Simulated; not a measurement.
# hypothetical ScMn2Pb2: which magnetic order is lowest, part 2 of 2

Does hypothetical ScMn2Pb2 prefer parallel or opposed moments?

Plane-wave spin-polarised DFT; first run at PBEsol; each input names its own settings.

So far. Step 4 (Order 1, typed as ferro ++): The run ends ferromagnetic, with moments up to 2.69 μB. The relaxed cell has a = 3.888, c = 13.236 Å (conventional setting).

## 5. Start 2: antiferro +−

Level of this step: PBEsol; plane-wave spin-polarised DFT, collinear, default PAW files, self-consistent single point.

Opposed moments come next; the k mesh has the same density, so that energies compare.

input.yaml reads:

```yaml
crystal:
  lattice:
    - [-1.94383012, 1.94383012, 6.61822536]
    - [1.94383012, -1.94383012, 6.61822536]
    - [1.94383012, 1.94383012, -6.61822536]
  atoms:
    - { symbol: Sc, position: [0.0, 0.0, 0.0] }
    - { symbol: Mn, position: [0.75, 0.25, 0.5], spin: 3.5 }
    - { symbol: Mn, position: [0.25, 0.75, 0.5], spin: -3.5 }
    - { symbol: Pb, position: [0.6126549, 0.6126549, 0.0] }
    - { symbol: Pb, position: [0.3873451, 0.3873451, 0.0] }
magnetization:
  spin_polarized: true
kpoints:
  mp_grid: { grid: [16, 16, 16] }
hamiltonian:
  xc: pbesol
scf:
  occupations: { method: fermi_dirac, width: 0.05 }
  lower_state_search: "off"
checkpoint:
  write: ground.run
  compress: false
  write_wavefunctions: false
  write_every: 100000
```

Command:

```sh
$ dft run input.yaml --threads 2 --pin off --max-ram 5120MiB --backend cpu --events-out ev --progress --plain --runs-dir out
```

Numbers of over 12 decimals in the logs are rounded to 6 here.

What it wrote:

```text
[...]
Crystal: 5 atoms, lattice volume = 100.027 Å³
Basis set: ecut = 420 eV, 1963 PW (Γ), FFT grids on a1+a3, a2+a3, a3
Bands: 46, of which v1, the nominal top of the filled ones, is band 35 counted from 1 (34 counted from 0)
Symmetry: 8 space group operations
[...]
k-points: 349 of 4096 (time reversal used)
[...]
Starting moments: Σ|m| = 7 μB on 2 of 5 sites
Starting magnetic order: antiferromagnet; an inversion exchanges its spin sublattices: spin-degenerate at every k-point
[...]
SCF iter   1: F=—  HF=-33362.647100 eV  |F-HF|=—  |Δ(HF+E_count)|=         —  Δρ=1.13e-1 (↑1.13e-1 ↓1.13e-1)  dr2=7.69e1  dr2_m=2.12e0  M=0.000 μB ∫|m|=4.866 μB  β_m=0.30  ethr=3.10e-3  ⟨swp⟩=6.2  Hψ=129403  notcnv=0  defer=82
[...]
SCF iter  15: F=-33357.008697 eV  HF=-33357.008697 eV  |F-HF|=1.50e-8  |Δ(HF+E_count)|=   2.61e-8  Δρ=2.06e-6 (↑1.99e-6 ↓2.06e-6)  dr2=2.34e-8  dr2_m=4.97e-10  M=-0.000 μB ∫|m|=6.904 μB  ethr=1.45e-10  ⟨swp⟩=10.3  Hψ=126519  notcnv=0
SCF 1 converged in 15 iterations: F = -33357.008697 eV  dr2 = 2.34e-8
[...]
SCF converged after 15 iterations
Magnetization: -0.0000 μB (34.5000 up, 34.5000 down)
Absolute magnetization: 6.9218 μB (∫|ρ↑−ρ↓|, with the PAW one-centre terms)
[...]
Per-site moments (μB) at R_I (Å): [(2.128880010814175e-6, 1.290043), (3.122307, 1.097859), (-3.122323, 1.097859), (7.58349285162219e-8, 1.097859), (7.583492807245207e-8, 1.097859)]
Free energy (F): -33357.008697 eV
[...]
Internal energy: -33356.966346 eV  (E = F + TS)
E sigma→0 (E₀):  -33356.987521 eV
Entropy (-TS):   -0.042351 eV (-8.470 meV/atom)
Fermi energy:    13.621414 eV
[...]
```

Wall time 3.5 min (2 threads of Arm Neoverse V2, shared host); peak memory 2.1 GiB; 7 min of CPU time.

Site moment by atom:

| atom | site moment (μB) |
| --- | --- |
| Sc1 | 0.00 |
| Mn2 | 3.12 |
| Mn3 | -3.12 |
| Pb4 | 0.00 |
| Pb5 | 0.00 |

The run ends antiferromagnetic, with moments up to 3.12 μB, 25.9 meV an atom above the first run in free energy.

## 6. Start 3: antiferro q=(0,1/2,0) +−+−

Wavevectors q are in fractions of the reciprocal vectors of the first cell as typed.

This order needs a doubled cell of 10 atoms.

input.yaml, the sections that differ from step 5:

```yaml
crystal:
  lattice:
    - [-1.94383012, 1.94383012, 6.61822536]
    - [3.88766024, -3.88766024, 13.23645072]
    - [1.94383012, 1.94383012, -6.61822536]
  atoms:
    - { symbol: Sc, position: [0.0, 0.0, 0.0] }
    - { symbol: Sc, position: [0.0, 0.5, 0.0] }
    - { symbol: Mn, position: [0.75, 0.125, 0.5], spin: 3.5 }
    - { symbol: Mn, position: [0.75, 0.625, 0.5], spin: -3.5 }
    - { symbol: Mn, position: [0.25, 0.375, 0.5], spin: 3.5 }
    - { symbol: Mn, position: [0.25, 0.875, 0.5], spin: -3.5 }
    - { symbol: Pb, position: [0.6126549, 0.30632745, 0.0] }
    - { symbol: Pb, position: [0.6126549, 0.80632745, 0.0] }
    - { symbol: Pb, position: [0.3873451, 0.19367255, 0.0] }
    - { symbol: Pb, position: [0.3873451, 0.69367255, 0.0] }
kpoints:
  mp_grid: { grid: [16, 8, 16] }
# magnetization, hamiltonian, scf, checkpoint: as in step 5
```

What it wrote:

```text
basis.fft_grid_basis auto: the FFT boxes are laid along the combinations [[1, 0, 1], [0, 1, 2], [0, 0, 1]] of the cell's own vectors, 3.888, 7.775 and 7.166 Å long. The dense box has 27×54×48 points. Along the cell's own vectors, as sized, it would have 48×96×48, 3.16 times as many. Of the 4 symmetry operations that the crystal satisfies within crystal.symmetry.tolerance (time reversal apart; of a slab, those that ke [...]
Engine: dft, aarch64-unknown-linux-gnu
Pseudopotentials: kind: paw
[...]
Functional definition: PBEsol
  exchange = pbesol_x
  correlation = pbesol_c
name one with --spill-dir DIR, on a local disk that has 2.57 GiB free on top of a fifth of its size, which is kept free (a 1 TiB disk: 207.37 GiB free)
with nothing else changed it takes a maximum of at least 6.47 GiB, with nothing to spare, and 7.12 GiB leaves up to a tenth: --max-ram 7.12GiB where that set the maximum, else more of the term that did, and with no share typed, where 7.12 GiB is over 0.88 of the host's memory or its container's limit, a share of 0.88 or more that holds the maximum too (--max-ram-frac F), where one does; The budget is ten elevenths of [...]
```

It took 2 s on 2 threads; peak memory 0.32 GiB.

The run ended with an error.

## 7. Run 4 (antiferro q=(0,0,1/2) +−+−)

This order needs a doubled cell of 10 atoms.

input.yaml, the sections that differ from step 6:

```yaml
crystal:
  lattice:
    - [-1.94383012, 1.94383012, 6.61822536]
    - [1.94383012, -1.94383012, 6.61822536]
    - [3.88766024, 3.88766024, -13.23645072]
  atoms:
    - { symbol: Sc, position: [0.0, 0.0, 0.0] }
    - { symbol: Sc, position: [0.0, 0.0, 0.5] }
    - { symbol: Mn, position: [0.75, 0.25, 0.25], spin: 3.5 }
    - { symbol: Mn, position: [0.75, 0.25, 0.75], spin: -3.5 }
    - { symbol: Mn, position: [0.25, 0.75, 0.25], spin: 3.5 }
    - { symbol: Mn, position: [0.25, 0.75, 0.75], spin: -3.5 }
    - { symbol: Pb, position: [0.6126549, 0.6126549, 0.0] }
    - { symbol: Pb, position: [0.6126549, 0.6126549, 0.5] }
    - { symbol: Pb, position: [0.3873451, 0.3873451, 0.0] }
    - { symbol: Pb, position: [0.3873451, 0.3873451, 0.5] }
kpoints:
  mp_grid: { grid: [16, 16, 8] }
# magnetization, hamiltonian, scf, checkpoint: as in step 6
```

What it wrote:

```text
basis.fft_grid_basis auto: the FFT boxes are laid along the combinations [[1, 1, 1], [0, 1, 0], [-1, 1, 0]] of the cell's own vectors, 5.498, 7.166 and 5.498 Å long. The dense box has 40×48×40 points. Along the cell's own vectors, as sized, it would have 48×48×96, 2.88 times as many. Of the 8 symmetry operations that the crystal satisfies within crystal.symmetry.tolerance (time reversal apart; of a slab, those that k [...]
Engine: dft, aarch64-unknown-linux-gnu
Pseudopotentials: kind: paw
[...]
SCF iter  11: F=—  HF=-66714.046825 eV  |F-HF|=—  |Δ(HF+E_count)|=   3.69e-5  Δρ=1.27e-4 (↑1.27e-4 ↓1.27e-4)  dr2=2.13e-4  dr2_m=1.01e-6  M=0.000 μB ∫|m|=13.454 μB  β_m=0.80  ethr=6.67e-7  ⟨swp⟩=1.0  Hψ=28090  notcnv=0  defer=2672
SCF iter  12: F=—  HF=-66714.046822 eV  |F-HF|=—  |Δ(HF+E_count)|=   3.21e-6  Δρ=2.79e-5 (↑2.79e-5 ↓2.79e-5)  dr2=9.34e-6  dr2_m=2.49e-7  M=0.000 μB ∫|m|=13.453 μB  β_m=0.78  ethr=1.55e-7  ⟨swp⟩=1.2  Hψ=28025  notcnv=0  defer=2672
SCF iter  13: F=—  HF=-66714.046797 eV  |F-HF|=—  |Δ(HF+E_count)|=   2.56e-5  Δρ=5.49e-6 (↑5.49e-6 ↓5.49e-6)  dr2=4.47e-7  dr2_m=4.21e-9  M=0.000 μB ∫|m|=13.453 μB  β_m=0.85  ethr=6.77e-9  ⟨swp⟩=2.0  Hψ=31679  notcnv=0  defer=2672
```

It took 3.8 min on 2 threads; peak memory 4.5 GiB.

Residual by cycle:

cycle, log10 residual and a bar from the least value:
```
        1        2.2 ##############################
        2        1.7 ############################
        3        0.9 #########################
        4        0.4 ########################
        5        0.7 #########################
        6       -1.0 ###################
        8       -2.4 ##############
        9       -2.7 #############
       10       -3.0 ############
       11       -3.7 #########
       12       -5.0 #####
       13       -6.3
```

The run was cut off at its time limit.

After 13 cycles the residual stands at 4.5e-7.

## 8. Ranking

Lowest of the starts tried; no proof of the ground state. Ranking, by row:

| typed order | final state | order kept | energy over the lowest (meV an atom) | energy (meV a magnetic atom) | largest moment (μB) | net moment (μB a cell) | atoms |
| --- | --- | --- | --- | --- | --- | --- | --- |
| ferro ++ | ferromagnetic | yes | 0 | 0 | 2.693 | 4.913 | 5 |
| antiferro +- | antiferromagnetic | yes | 25.93 | 64.82 | 3.122 | 0 | 5 |

## 9. Results

| Property | Result |
| --- | --- |
| lowest state found | ferromagnetic (typed ferro ++) |
| largest site moment in that state | 2.69 μB |
| net moment a cell in that state | 4.91 μB |
| next state | antiferromagnetic, 64.8 meV a magnetic atom higher |

Of the runs that finished, the ferromagnetic state from the start «ferro ++» lies lowest, with moments up to 2.69 μB, 65 meV a magnetic atom below the next, an antiferromagnetic state. Not in the ranking, since the run did not finish: «antiferro q=(0,1/2,0) +−+−» and «antiferro q=(0,0,1/2) +−+−». Over both relaxations the volume changed by +8.7 %. The shortest Mn–Mn distance went from 2.89 to 2.75 Å.

What this leaves open: Only free energies at a smearing of 0.05 eV are compared; with states at the Fermi level the differences shift at zero width. Only the starts of this study were tried, which is no proof of the ground state: further patterns and wavevectors are not in the ranking. The program's own search for lower states was off in the run that this rests on. The compound is invented; its stability against other structures was not tested.

[Logs and program files are shortened in this print: banners, set-up blocks, solver, clock and traceback lines can be left out without a mark of their own.]

[Logs are printed without paths, hosts, clocks, repeated set-up lines and the standing remarks that a program may print on its own settings, such as how far it seeks lower states.]

[Hosts, paths, dates, database ids (printed as entryN), source tags and the programs' standing remarks are cut or masked in the printed files.]

[Where a cell is said to come from a database of computed structures, the database is the Materials Project.]
